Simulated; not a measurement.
# TlSe (Pm-3m): following an unstable mode, part 2 of 3

Which phase does TlSe (Pm-3m) fall into along its unstable mode, and how much energy does it gain?

DFT PBEsol, scalar-relativistic, plane waves, PAW; PAW set soft_1.

So far, highest frequency on the path or at a solved wavevector (cm⁻¹): step 2 (the dispersion) 114. Also lowest frequency on the path (cm⁻¹): step 2 -94.8.

### Step 5. Energy along the mode, all amplitudes (two of the runs are shown above)

An imaginary frequency means negative curvature, so the energy should fall and then rise again as anharmonic terms take over.

This step gave:

```yaml
depth_at_the_lowest_point_sampled: 11.97 meV/atom
largest_atomic_shift_at_that_point: 0.45 Å
```

The energy from the parent by largest atomic shift:

| largest atomic shift (Å) | energy from the parent (meV/atom) |
| --- | --- |
| 0.000 | 0 |
| 0.040 | -0.233 |
| 0.080 | -0.921 |
| 0.140 | -2.74 |
| 0.220 | -6.20 |
| 0.320 | -10.3 |
| 0.450 | -12.0 |
| 0.600 | -4.75 |

Displacement at unit largest shift by atom:

| atom | x (Å) | y (Å) | z (Å) | size |
| --- | --- | --- | --- | --- |
| Tl1 | 0.00 | 0.00 | 0.00 | 0.00 |
| Tl2 | 0.00 | 0.00 | 0.00 | 0.00 |
| Tl3 | 0.00 | 0.00 | 0.00 | 0.00 |
| Tl4 | 0.00 | 0.00 | 0.00 | 0.00 |
| Se5 | -1.00 | 0.00 | 0.00 | 1.00 |
| Se6 | 1.00 | 0.00 | 0.00 | 1.00 |
| Se7 | 0.00 | 0.00 | 0.00 | 0.00 |
| Se8 | 0.00 | 0.00 | 0.00 | 0.00 |

The lowest of the steps tried is at 0.45 Å, 12.0 meV/atom below the parent; the bottom of the well need not coincide with a step.

### Step 6. Relaxation from the frozen mode

Starting from the lowest point found, all atoms and the cell are let go, so that strain and other modes of the same symmetry can join in.

The input, input.yaml:

```yaml
crystal:
  lattice:
    - [-3.6518677249, 0.0, 0.0]
    - [0.0, 0.0, -7.3037354498]
    - [0.0, -7.3037354498, -3.6518677249]
  atoms:
    - { symbol: Tl, position: [0.5, 0.625, 0.25] }
    - { symbol: Tl, position: [0.5, 0.125, 0.25] }
    - { symbol: Tl, position: [0.5, 0.375, 0.75] }
    - { symbol: Tl, position: [0.5, 0.875, 0.75] }
    - { symbol: Se, position: [1.1232246165, 0.25, 0.5] }
    - { symbol: Se, position: [0.8767753835, 0.75, 0.5] }
    - { symbol: Se, position: [1.0, 0.0, 1.0] }
    - { symbol: Se, position: [1.0, 0.5, 1.0] }
kpoints:
  mp_grid: { grid: [10, 6, 6] }
hamiltonian:
  xc: pbesol
  pseudopotentials: { kind: paw, paw: { folder: soft_1 }, xc_functional: pbe }
scf:
  occupations: { method: methfessel_paxton, width: 0.2 }
output:
  forces: true
  stress: true
  eigenvalues: true
relax:
  adjacent_minimum: "off"
  f_tol: 0.002
  max_steps: 120
  cell: { stress_tol: 0.03 }
```

Run with:

```
dft run input.yaml --threads 4 --pin off --max-ram 10240MiB --backend cpu --events-out ev --progress --plain --runs-dir out
```

Numbers of over 12 decimals in the logs are rounded to 6 here.

Output:

```text
[...]
Crystal: 8 atoms, lattice volume = 194.807 Å³
Basis set: ecut = 420 eV, 3753 PW (Γ), exchange–correlation on 50×100×120 points (8 copies of the dense FFT grid, shifted against one another)
Bands: 70, of which v1, the nominal top of the filled ones, is band 58 counted from 1 (57 counted from 0)
Symmetry: 8 space group operations
[...]
k-points: 78 of 360
[...]
SCF iter   1: F=—  HF=-66890.989188 eV  |F-HF|=—  |Δ(HF+E_count)|=         —  Δρ=4.42e-2  dr2=7.19e0  ethr=3.10e-3  ⟨swp⟩=6.7  Hψ=20886  notcnv=0
[...]
SCF iter  10: F=-66888.375893 eV  HF=-66888.375893 eV  |F-HF|=1.01e-8  |Δ(HF+E_count)|=   1.40e-8  S|Δr|=    0.00e0  Δρ=2.43e-6  dr2=2.26e-8  ethr=8.62e-11  ⟨swp⟩=3.9  Hψ=16551  notcnv=0
SCF 1 converged in 10 iterations: F = -66888.375893 eV  dr2 = 2.26e-8
[...]
relax step   1: F+E_penalty+E_count = -66888.37589254 eV  Δ(F+E_penalty+E_count) = +0.000e0 eV  max|allowed force component| = 3.323e-1 eV/Å  Δτ_max = 0.0000 Å  P = +0.903 GPa  Ω = 194.807 Å³  (10 SCF iters, dr2 threshold 1.00e-7 eV, accepted)
Crystal: 8 atoms, lattice volume = 199.449 Å³
Basis set: ecut = 420 eV, 3873 PW (Γ), exchange–correlation on 50×100×120 points (8 copies of the dense FFT grid, shifted against one another)
[...]
iter 1 solved again at ethr=3.26e-4 eV; its pass at ethr=3.10e-3 eV (dr2=3.78e-1 eV) is discarded
[...]
SCF iter   8: F=-66888.428837 eV  HF=-66888.428838 eV  |F-HF|=3.60e-7  |Δ(HF+E_count)|=   1.20e-6  S|Δr|=    0.00e0  Δρ=1.05e-5  dr2=4.00e-7  ethr=6.90e-10  ⟨swp⟩=7.2  Hψ=24424  notcnv=0
SCF 2 converged in 8 iterations: F = -66888.428837 eV  dr2 = 4.00e-7
[...]
relax step   2: F+E_penalty+E_count = -66888.42883714 eV  Δ(F+E_penalty+E_count) = -5.294e-2 eV  max|allowed force component| = 2.527e-1 eV/Å  Δτ_max = 0.1029 Å  P = -0.269 GPa  Ω = 199.449 Å³  energy of the carried Pulay correction = -3.966e-4 eV  (8 SCF iters, dr2 threshold 8.00e-7 eV, accepted)
Crystal: 8 atoms, lattice volume = 198.962 Å³
[...]
SCF iter   7: F=-66888.456365 eV  HF=-66888.456366 eV  |F-HF|=2.00e-7  |Δ(HF+E_count)|=   2.15e-6  S|Δr|=    0.00e0  Δρ=1.63e-5  dr2=6.96e-7  ethr=6.90e-10  ⟨swp⟩=7.1  Hψ=25848  notcnv=0
SCF 3 converged in 7 iterations: F = -66888.456365 eV  dr2 = 6.96e-7
[...]
relax step   3: F+E_penalty+E_count = -66888.45636547 eV  Δ(F+E_penalty+E_count) = -2.753e-2 eV  max|allowed force component| = 1.221e-1 eV/Å  Δτ_max = 0.0326 Å  P = -0.088 GPa  Ω = 198.962 Å³  energy of the carried Pulay correction = -3.554e-4 eV  (7 SCF iters, dr2 threshold 8.00e-7 eV, accepted)
[...]
relax step   4: F+E_penalty+E_count = -66888.46724748 eV  Δ(F+E_penalty+E_count) = -1.088e-2 eV  max|allowed force component| = 5.340e-2 eV/Å  Δτ_max = 0.0641 Å  P = -0.065 GPa  Ω = 200.050 Å³  energy of the carried Pulay correction = -4.473e-4 eV  (7 SCF iters, dr2 threshold 8.00e-7 eV, accepted)
[...]
relax step   5: F+E_penalty+E_count = -66888.46938707 eV  Δ(F+E_penalty+E_count) = -2.140e-3 eV  max|allowed force component| = 4.524e-3 eV/Å  Δτ_max = 0.0491 Å  P = +0.002 GPa  Ω = 200.640 Å³  energy of the carried Pulay correction = -4.969e-4 eV  (7 SCF iters, dr2 threshold 1.78e-7 eV, accepted)
[...]
relax step   6: F+E_penalty+E_count = -66888.46981516 eV  Δ(F+E_penalty+E_count) = -4.281e-4 eV  max|allowed force component| = 9.448e-4 eV/Å  Δτ_max = 0.0030 Å  P = +0.015 GPa  Ω = 200.615 Å³  energy of the carried Pulay correction = -4.947e-4 eV  (6 SCF iters, dr2 threshold 6.02e-8 eV, accepted)
Basis set: ecut = 420 eV, 3913 PW (Γ), exchange–correlation on 54×100×120 points (8 copies of the dense FFT grid, shifted against one another)
[...]
SCF iter   7: F=-66888.470356 eV  HF=-66888.470356 eV  |F-HF|=1.46e-11  |Δ(HF+E_count)|=  2.91e-11  S|Δr|=    0.00e0  Δρ=6.18e-8  dr2=1.19e-11  ethr=1.00e-12  ⟨swp⟩=5.7  Hψ=23625  notcnv=0
SCF 7 converged in 7 iterations: F = -66888.470356 eV  dr2 = 1.19e-11
relax step   7: F+E_penalty+E_count = -66888.47035570 eV  Δ(F+E_penalty+E_count) = -5.405e-4 eV  max|allowed force component| = 8.979e-4 eV/Å  Δτ_max = 0.0000 Å  P = +0.015 GPa  Ω = 200.615 Å³  stress off target by 2.89e-2 GPa  SCF on the basis re-selected at this cell (its energy is not comparable with the rows above)  (7 SCF iters)
basis re-selected at this cell: Δ(F+E_penalty+E_count) = -5.405e-4 eV, ΔP = +0.000 GPa vs the last step (what re-selecting the basis moved, of the pressure what is left beyond the Pulay correction that the steps carried, after the strain that the cell walked since its last selection, with what the two solves' SCF thresholds leave and, on support functions, any second-order correction that the steps lacked; it is no measure of the basis error at this ecutwfc). The dense FFT grid was sized anew with the basis: this SCF ran on 27×50×60 points, the steps before it on 25×50×60, so part of this shift can come from that change (see relax.cell in the input reference). [rest of the remark cut]
SCF converged after 7 iterations
[...]
Free energy (F): -66888.470356 eV
[...]
Internal energy: -66888.473827 eV  (E = F + TS)
E sigma→0 (E₀):  -66888.471224 eV
Entropy (-TS):   0.003471 eV (0.434 meV/atom)
Fermi energy:    9.368686 eV
[...]
--- Forces (eV/Å), atoms counted from 1 ---
  atom   1  Tl    -0.00000000    -0.00089785     0.00000000
  atom   2  Tl    -0.00000000    -0.00089785     0.00000000
  atom   3  Tl     0.00000000     0.00089785     0.00000000
  atom   4  Tl     0.00000000     0.00089785     0.00000000
  atom   5  Se     0.00003981     0.00000000     0.00000000
  atom   6  Se    -0.00003981    -0.00000000     0.00000000
  atom   7  Se    -0.00000000    -0.00000000     0.00000000
  atom   8  Se     0.00000000    -0.00000000     0.00000000
  max |Σ_I F_I| component: 6.78e-21 eV/Å
--- Stress (GPa, compression-positive) ---
       -0.012347       0.000000       0.000000
        0.000000       0.028905      -0.000000
        0.000000      -0.000000       0.027842
  P = ⅓ Tr σ = 0.0148 GPa (0.148 kbar)
--- Band table (eV; the first three rows and the last of 78) ---
  k-point 0: bands = [... 54 lower, 8.6475, 8.9507, 9.1531, 9.2271, 9.2705, 10.9237, 11.2619, 12.9218, ... 8 higher]
  k-point 1: bands = [... 54 lower, 8.9423, 9.1531, 9.1736, 9.1993, 9.6721, 10.4099, 12.0303, 12.2993, ... 8 higher]
  k-point 2: bands = [... 54 lower, 8.8302, 8.9365, 9.1512, 9.1649, 10.0904, 10.5338, 11.5209, 13.1108, ... 8 higher]
  k-point 77: bands = [... 54 lower, 7.7219, 7.9106, 8.5261, 8.5603, 8.9993, 9.1796, 11.8489, 12.0290, ... 8 higher]
--- Relaxed structure (6 steps of the walk, 6 accepted, 1 SCFs on fresh bases) ---
  F+E_penalty+E_count = -66888.47035570 eV   max|allowed force component| = 8.979e-4 eV/Å   (the final SCF, on the basis selected at the relaxed cell)
  cell:  # Å, volume = 200.6147 Å³
    - [-3.785605, 0.0, 0.0]
    - [0.0, 0.0, -7.260311]
    - [0.0, -7.299148, -3.630155]
  atoms:
    - { symbol: Tl, position: [0.500000, 0.630980, 0.238040] }
    - { symbol: Tl, position: [0.500000, 0.130980, 0.238040] }
    - { symbol: Tl, position: [0.500000, 0.369020, 0.761960] }
    - { symbol: Tl, position: [0.500000, 0.869020, 0.761960] }
    - { symbol: Se, position: [1.166131, 0.250000, 0.5] }
    - { symbol: Se, position: [0.833869, 0.750000, 0.5] }
    - { symbol: Se, position: [1.000000, -1.1102230246251565e-16, 1.0] }
    - { symbol: Se, position: [1.000000, 0.500000, 1.0] }
```

Elapsed: 2.6 min, on 4 threads of Arm Neoverse V1, shared host; peak memory 1.1 GiB.

The steps of the relaxation:

| step | energy less that of the first step (eV) | largest force component (eV/Å) | pressure (GPa) | volume (Å³) |
| --- | --- | --- | --- | --- |
| 1 | 0.0000 | 0.3323 | 0.90 | 194.81 |
| 2 | -0.0529 | 0.2527 | -0.27 | 199.45 |
| 3 | -0.0805 | 0.1221 | -0.09 | 198.96 |
| 4 | -0.0914 | 0.0534 | -0.06 | 200.05 |
| 5 | -0.0935 | 0.0045 | 0.00 | 200.64 |
| 6 | -0.0939 | 0.0009 | 0.01 | 200.61 |
| 7* | -0.0945 | 0.0009 | 0.01 | 200.61 |

Relaxation steps marked * repeat the geometry before them on a plane-wave basis chosen anew for their cell, so energy and pressure can jump there.

Forces are held to the 8 operations that the run works with; a distortion that breaks them can't arise in this run.

| conventional cell, symmetrised | before | after | change |
| --- | --- | --- | --- |
| a (Å) | 7.304 | 7.260 | -0.6 % |
| b (Å) | 14.607 | 14.598 | -0.1 % |
| c (Å) | 3.652 | 3.786 | +3.7 % |
| volume (Å³/atom) | 24.35 | 25.08 | +3.0 % |

The atoms that moved most (Å, as changes of fractional coordinates times the final cell):

| atom | dx | dy | dz | length |
| --- | --- | --- | --- | --- |
| Se6 | 0.162 | 0.000 | 0.000 | 0.162 |
| Se5 | -0.162 | 0.000 | 0.000 | 0.162 |
| Tl3 | 0.000 | -0.087 | 0.000 | 0.087 |
| Tl4 | 0.000 | -0.087 | 0.000 | 0.087 |
| Tl1 | 0.000 | 0.087 | 0.000 | 0.087 |
| Tl2 | 0.000 | 0.087 | 0.000 | 0.087 |

The relaxed structure:

```cif
data_structure
_symmetry_space_group_name_H-M 'P 1'
_symmetry_Int_Tables_number 1
_cell_length_a 3.7856
_cell_length_b 7.2603
_cell_length_c 8.1520
_cell_angle_alpha 63.557
_cell_angle_beta 90.000
_cell_angle_gamma 90.000
_cell_volume 200.61
loop_
_atom_site_label
_atom_site_type_symbol
_atom_site_fract_x
_atom_site_fract_y
_atom_site_fract_z
_atom_site_occupancy
Tl1 Tl 0.50000 0.63098 0.23804 1
Tl2 Tl 0.50000 0.13098 0.23804 1
Tl3 Tl 0.50000 0.36902 0.76196 1
Tl4 Tl 0.50000 0.86902 0.76196 1
Se5 Se 0.16613 0.25000 0.50000 1
Se6 Se 0.83387 0.75000 0.50000 1
Se7 Se 0.00000 0.00000 0.00000 1
Se8 Se 0.00000 0.50000 0.00000 1
```

This step gave:

```
pressure        : 0.01480 GPa
volume per atom : 25.08 Å³
```

The distorted start has space group Cmme; the relaxation ends in Cmme.

### Step 7. The new phase in its own primitive cell

The relaxed structure is symmetrised, reduced to its primitive cell and relaxed tightly, as its phonons need.

input.yaml, the sections that differ from step 6:

```yaml
crystal:
  lattice:
    - [3.6301552707, -7.2991481773, 0.0]
    - [3.6301552707, 7.2991481773, 0.0]
    - [0.0, 0.0, 3.7856050422]
  atoms:
    - { symbol: Tl, position: [0.8690200521, 0.6309799479, 0.5] }
    - { symbol: Tl, position: [0.3690200521, 0.1309799479, 0.5] }
    - { symbol: Tl, position: [0.1309799479, 0.3690200521, 0.5] }
    - { symbol: Tl, position: [0.6309799479, 0.8690200521, 0.5] }
    - { symbol: Se, position: [0.75, 0.25, 0.8338689971] }
    - { symbol: Se, position: [0.25, 0.75, 0.1661310029] }
    - { symbol: Se, position: [0.0, 0.0, 0.0] }
    - { symbol: Se, position: [0.5, 0.5, 0.0] }
kpoints:
  mp_grid: { grid: [6, 6, 10] }
relax:
  adjacent_minimum: "off"
  f_tol: 0.001
  max_steps: 60
  cell: { stress_tol: 0.01 }
# hamiltonian, scf, output: as in step 6
```

Output:

```text
[...]
Crystal: 8 atoms, lattice volume = 200.615 Å³
Basis set: ecut = 420 eV, 3913 PW (Γ), exchange–correlation on 120×120×54 points (8 copies of the dense FFT grid, shifted against one another)
Bands: 70, of which v1, the nominal top of the filled ones, is band 58 counted from 1 (57 counted from 0)
Symmetry: 8 space group operations
[...]
k-points: 78 of 360
[...]
- [0.0, 0.0, 3.784377]
  atoms:
    - { symbol: Tl, position: [0.869028, 0.630972, 0.500000] }
    - { symbol: Tl, position: [0.369028, 0.130972, 0.500000] }
    - { symbol: Tl, position: [0.130972, 0.369028, 0.500000] }
    - { symbol: Tl, position: [0.630972, 0.869028, 0.500000] }
    - { symbol: Se, position: [0.750000, 0.250000, 0.833793] }
    - { symbol: Se, position: [0.250000, 0.750000, 0.166207] }
    - { symbol: Se, position: [0, 0, 0.0] }
    - { symbol: Se, position: [0.5, 0.5, 0.0] }
[key lines of the parts left out:]
SCF converged after 6 iterations
Free energy (F): -66888.470370 eV
Fermi energy:    9.364081 eV
P = ⅓ Tr σ = -0.0002 GPa (-0.002 kbar)
```

Wall time 94 s (4 threads); peak memory 1.2 GiB.

Little changed from the start: no atom moved by 0.005 Å and no cell edge by 0.1 %.

Numbers from this step:

- pressure: -1.96e-4 GPa

The largest force component left is 0.094 meV/Å and the pressure is 0.000 GPa, within the tolerances set. The cell now holds 25.08 Å³/atom.

[end of part 2 of 3]

[Logs are printed without paths, hosts, clocks, repeated set-up lines and the standing remarks that a program may print on its own settings, such as how far it seeks lower states.]

[Hosts, paths, dates, database ids (printed as entryN), source tags and the programs' standing remarks are cut or masked in the printed files.]
